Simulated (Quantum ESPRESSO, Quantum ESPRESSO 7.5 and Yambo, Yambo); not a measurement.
## Quasiparticle gap of RbCl (Pm-3m) in Yambo

Aim: the G0W0 gap of RbCl (Pm-3m) on LDA, step by step.

Program: Quantum ESPRESSO 7.5 and Yambo 5.3.0. Level of theory: LDA and many-body steps on it, plane waves. Results are calculated unless marked as measured.

Report form: the programs' logs are mostly left out.

### Step 1. Starting point

The structure is cubic, space group Pm-3m (No. 221). Conventional cell: a = 3.936 Å, b = 3.936 Å, c = 3.936 Å, α = 90.00°, β = 90.00°, γ = 90.00°. Nearest to Rb lie 8 Cl at 3.41 Å. Nearest to Cl lie 8 Rb at 3.41 Å. Farther neighbours and most contacts between anions are not listed.

The cell and positions are those that the Materials Project relaxed with its own functionals (PBE, PBE+U or r2SCAN), kept fixed. This is not the form that RbCl usually takes at ambient conditions.

### Step 2. Ground state

This step: Quantum ESPRESSO 7.5; DFT, LDA, plane waves, norm-conserving pseudopotentials.

The ground-state density comes first.

The input, pw.in:

```
&control
  calculation = 'scf'
  prefix = 'x'
  outdir = 'o'
  pseudo_dir = 'pseudo'
/
&system
  ibrav = 0
  nat = 2
  ntyp = 2
  ecutwfc = 48.0
  nbnd = 13
  force_symmorphic = .true.
/
&electrons
  conv_thr = 1e-10
  electron_maxstep = 80
  mixing_beta = 0.5
/
ATOMIC_SPECIES
  Rb 85.468 Rb.upf
  Cl 35.45 Cl.upf
CELL_PARAMETERS angstrom
  3.9359705100 0.0000000000 0.0000000000
  0.0000000000 3.9359705100 0.0000000000
  0.0000000000 0.0000000000 3.9359705100
ATOMIC_POSITIONS crystal
  Rb 0.0000000000 0.0000000000 0.0000000000
  Cl 0.5000000000 0.5000000000 0.5000000000
K_POINTS automatic
  6 6 6 0 0 0
```

Command:

```
$ OMP_NUM_THREADS=1 mpirun -n 4 pw.x -nk 4 -in pw.in > pw.out
```

Run time: 3 s. Hardware: 4 MPI ranks of Arm Neoverse V1, shared host; peak memory 0.25 GiB.

This step gave:

```
total energy               : -1187.7845 eV
gap                        : 4.524 eV
k of the valence top       : 0, -0.5, -0.5
k of the conduction bottom : 0, 0, 0
least direct gap           : 4.620 eV
```

The gap is indirect, with the least direct gap 0.10 eV higher.

### Step 3. Bands along the symmetry lines

Levels along a band path, at the cheap level, show where the edges lie and whether the meshes to come will hold them.

The input, pw.in:

```
&control
  calculation = 'bands'
  prefix = 'x'
  outdir = 'o'
  pseudo_dir = 'pseudo'
/
&system
  ibrav = 0
  nat = 2
  ntyp = 2
  ecutwfc = 48.0
  nbnd = 14
  force_symmorphic = .true.
/
&electrons
  conv_thr = 1e-9
  electron_maxstep = 80
  diago_full_acc = .true.
  diago_thr_init = 5e-6
/
ATOMIC_SPECIES
  Rb 85.468 Rb.upf
  Cl 35.45 Cl.upf
CELL_PARAMETERS angstrom
  3.9359705100 0.0000000000 0.0000000000
  0.0000000000 3.9359705100 0.0000000000
  0.0000000000 0.0000000000 3.9359705100
ATOMIC_POSITIONS crystal
  Rb 0.0000000000 0.0000000000 0.0000000000
  Cl 0.5000000000 0.5000000000 0.5000000000
K_POINTS crystal
  50
  0.00000000 0.00000000 0.00000000 1
  0.00000000 0.06250000 0.00000000 1
  0.00000000 0.12500000 0.00000000 1
  0.00000000 0.18750000 0.00000000 1
  0.00000000 0.25000000 0.00000000 1
  0.00000000 0.31250000 0.00000000 1
  0.00000000 0.37500000 0.00000000 1
  0.00000000 0.43750000 0.00000000 1
  0.00000000 0.50000000 0.00000000 1
  0.06250000 0.50000000 0.00000000 1
  0.12500000 0.50000000 0.00000000 1
  0.18750000 0.50000000 0.00000000 1
  0.25000000 0.50000000 0.00000000 1
  0.31250000 0.50000000 0.00000000 1
  0.37500000 0.50000000 0.00000000 1
  0.43750000 0.50000000 0.00000000 1
  0.50000000 0.50000000 0.00000000 1
  0.43750000 0.43750000 0.00000000 1
  0.37500000 0.37500000 0.00000000 1
  0.31250000 0.31250000 0.00000000 1
  0.25000000 0.25000000 0.00000000 1
  0.18750000 0.18750000 0.00000000 1
  0.12500000 0.12500000 0.00000000 1
  0.06250000 0.06250000 0.00000000 1
  0.00000000 0.00000000 0.00000000 1
  0.06250000 0.06250000 0.06250000 1
  0.12500000 0.12500000 0.12500000 1
  0.18750000 0.18750000 0.18750000 1
  0.25000000 0.25000000 0.25000000 1
  0.31250000 0.31250000 0.31250000 1
  0.37500000 0.37500000 0.37500000 1
  0.43750000 0.43750000 0.43750000 1
  0.50000000 0.50000000 0.50000000 1
  0.43750000 0.50000000 0.43750000 1
  0.37500000 0.50000000 0.37500000 1
  0.31250000 0.50000000 0.31250000 1
  0.25000000 0.50000000 0.25000000 1
  0.18750000 0.50000000 0.18750000 1
  0.12500000 0.50000000 0.12500000 1
  0.06250000 0.50000000 0.06250000 1
  0.00000000 0.50000000 0.00000000 1
  0.50000000 0.50000000 0.50000000 1
  0.50000000 0.50000000 0.43750000 1
  0.50000000 0.50000000 0.37500000 1
  0.50000000 0.50000000 0.31250000 1
  0.50000000 0.50000000 0.25000000 1
  0.50000000 0.50000000 0.18750000 1
  0.50000000 0.50000000 0.12500000 1
  0.50000000 0.50000000 0.06250000 1
  0.50000000 0.50000000 0.00000000 1
```

Wall time 2.8 s (4 MPI ranks); peak memory 0.23 GiB; 11 s of CPU time.

Numbers from this step:

```yaml
gap: 4.524 eV
k_of_the_valence_top: 0.5, 0.5, 0
k_of_the_conduction_bottom: 0, 0, 0
least_direct_gap: 4.620 eV
```

The gap is 4.524 eV, as in the run before at this level.

Electronic bands along the path, in eV, zero at the top of the highest filled band; v1 is the highest filled band, c1 the lowest empty one:

```
    point     v4     v3     v2     v1    c1    c2    c3     c4
        Γ  -8.39  -0.10  -0.10  -0.10  4.52  5.93  5.93  10.83
  halfway  -8.36  -0.95  -0.15  -0.15  5.87  6.42  7.15  10.53
        X  -8.32  -1.61  -0.21  -0.21  7.29  7.81  7.97   9.49
  halfway  -8.29  -1.24  -0.57  -0.11  6.63  7.29  8.85   9.41
        M  -8.27  -0.86  -0.86   0.00  5.84  6.64  8.64   8.64
  halfway  -8.32  -0.95  -0.55  -0.13  6.37  6.96  8.04   9.51
        Γ  -8.39  -0.10  -0.10  -0.10  4.52  5.93  5.93  10.83
  halfway  -8.50  -0.73  -0.67  -0.67  7.37  8.08  8.08   8.65
        R  -8.73  -1.27  -1.27  -1.27  9.31  9.31  9.31   9.53
  halfway  -8.53  -1.14  -0.79  -0.48  7.45  7.85  8.09   9.24
        X  -8.32  -1.61  -0.21  -0.21  7.29  7.81  7.97   9.49
jump to R  -8.73  -1.27  -1.27  -1.27  9.31  9.31  9.31   9.53
  halfway  -8.51  -1.07  -1.07  -0.71  7.20  8.06  8.71   8.71
        M  -8.27  -0.86  -0.86   0.00  5.84  6.64  8.64   8.64
```

### Step 4. Empty states on the mesh, 4×4×4 mesh, 146 bands

The sums over transitions need many empty states on a uniform mesh; this step solves for them.

The input, pw.in:

```
&control
  calculation = 'nscf'
  prefix = 'x'
  outdir = 'o'
  pseudo_dir = 'pseudo'
/
&system
  ibrav = 0
  nat = 2
  ntyp = 2
  ecutwfc = 48.0
  nbnd = 146
  force_symmorphic = .true.
/
&electrons
  conv_thr = 1e-9
  electron_maxstep = 80
  diago_full_acc = .true.
  diago_thr_init = 5e-6
/
ATOMIC_SPECIES
  Rb 85.468 Rb.upf
  Cl 35.45 Cl.upf
CELL_PARAMETERS angstrom
  3.9359705100 0.0000000000 0.0000000000
  0.0000000000 3.9359705100 0.0000000000
  0.0000000000 0.0000000000 3.9359705100
ATOMIC_POSITIONS crystal
  Rb 0.0000000000 0.0000000000 0.0000000000
  Cl 0.5000000000 0.5000000000 0.5000000000
K_POINTS automatic
  4 4 4 0 0 0
```

The job ended after 9.3 s (4 MPI ranks; peak memory 0.34 GiB; 37 s of CPU time).

This step gave:

```yaml
gap: 4.524 eV
k_of_the_valence_top: 0, -0.5, -0.5
k_of_the_conduction_bottom: 0, 0, 0
least_direct_gap: 4.620 eV
k_points_computed: 10
lowest_point_of_the_top_converged_band_above_the_valence_top: 93.0188 eV
```

On this mesh the gap is 4.524 eV.

### Step 5. Conversion and set-up

This step: Yambo 5.3.0; conversion and set-up on LDA, plane waves, norm-conserving pseudopotentials.

The states are converted to the many-body program's format and the q mesh is built.

Command:

```
$ (cd o/x.save; p2y > p2y.log; mv SAVE ../..); yambo > setup.log
```

### Step 6. Screening and self-energy, 4×4×4 mesh, 146 bands, screening to 163.3 eV

G0W0 replaces the xc potential by the self-energy, built once from these orbitals. Only a window of levels is corrected, while the sums run over the empty bands that the input names.

This step: G0W0 on LDA, plane waves, norm-conserving pseudopotentials.

The input, gw1.in:

```
HF_and_locXC
gw0
dyson
ppa
em1d
rim_cut
RandQpts= 1000000
RandGvec= 1 RL
EXXRLvcs= 48 Ry
VXCRLvcs= 192 Ry
Chimod= "HARTREE"
% BndsRnXp
 1 | 146 |
%
NGsBlkXp= 12 Ry
% LongDrXp
 1 | 1 | 1 |
%
% GbndRnge
 1 | 146 |
%
DysSolver= "n"
ExtendOut
PPAPntXp= 27.21138 eV
% QPkrange
 1 | 10 | 6 | 14 |
%
```

Command:

```
$ OMP_NUM_THREADS=1 mpirun -n 4 yambo -F gw1.in -J gw1 -C gw1 > gw1.log
```

This step gave:

```yaml
g0w0_gap_on_the_mesh: 7.619 eV
starting_gap_on_the_mesh: 4.524 eV
k_of_the_valence_top: 0, -0.5, -0.5
k_of_the_conduction_bottom: 0, 0, 0
least_direct_g0w0_gap_on_the_computed_points: 7.714 eV
z_at_the_valence_top: 0.8062
z_at_the_conduction_bottom: 0.8659
```

The gap on the mesh goes from 4.52 eV to 7.62 eV, a correction of +3.10 eV.

Limits: finite bands, cutoff and mesh; no spin-orbit coupling; coarse k mesh. v1 is the top filled band, c1 the lowest empty one. The levels before and after the correction (eV, zero at the valence-band top of each column):

```
           conduction bottom  valence top
Kohn-Sham               4.52         0.00
     G0W0               7.62         0.00
```

```
                         level  energy (eV)
Kohn-Sham              Γ v3-v1       -0.097
Kohn-Sham                 Γ c1        4.524
Kohn-Sham              Γ c2-c3        5.928
Kohn-Sham                 Γ c4       10.829
Kohn-Sham  (0 -0.5 -0.5) v3-v2       -0.864
Kohn-Sham     (0 -0.5 -0.5) v1        0.000
Kohn-Sham     (0 -0.5 -0.5) c1        5.838
Kohn-Sham     (0 -0.5 -0.5) c2        6.638
Kohn-Sham  (0 -0.5 -0.5) c3-c4        8.638
     G0W0              Γ v3-v1       -0.094
     G0W0                 Γ c1        7.619
     G0W0              Γ c2-c3        9.244
     G0W0                 Γ c4       14.794
     G0W0  (0 -0.5 -0.5) v3-v2       -0.869
     G0W0     (0 -0.5 -0.5) v1        0.000
     G0W0     (0 -0.5 -0.5) c1        9.127
     G0W0     (0 -0.5 -0.5) c2        9.975
     G0W0  (0 -0.5 -0.5) c3-c4       12.257
```

### Step 7. Where the time went

Times are wall times on the hardware named with each run, good to a factor of about two.

```
                          step    time  memory (GiB)
                  ground state     3 s          0.25
bands along the symmetry lines   2.8 s          0.23
      empty states on the mesh   9.3 s          0.34
```

### Step 8. Summary of results

```yaml
lda_gap: 4.52 eV, indirect
g0w0_gap_on_the_mesh: 7.62 eV
gw_settings: 4×4×4 mesh, 146 bands, screening to 163.3 eV, Godby-Needs plasmon pole
known_limits: not at the basis limit; no spin-orbit coupling; coarse k mesh
```

In words: G0W0 moves the gap on the mesh from 4.52 eV to 7.62 eV (+3.10 eV), with Z of 0.81 and 0.87 at the edges. The dearest step here is «screening and self-energy». Bands and cutoff are finite, so the gap is not at the basis limit. The miss can reach some tenths of an eV and take either sign; the mesh is an error of its own. The 4×4×4 mesh is coarse for this cell, which bears on the long-range parts of exchange and screening. The many-body steps are scalar-relativistic: spin-orbit coupling is not in them.

[Paths, hosts, dates, memory and timing lines, banners, echoed tables and standing remarks are left out of the program output.]

[Logs are printed without paths, hosts, clocks, repeated set-up lines and the standing remarks that a program may print on its own settings, such as how far it seeks lower states.]

[Runs of the session that timed out or met a known fault of the program may be left out.]

[Hosts, paths, dates, database ids (printed as entryN), source tags and the programs' standing remarks are cut or masked in the printed files.]
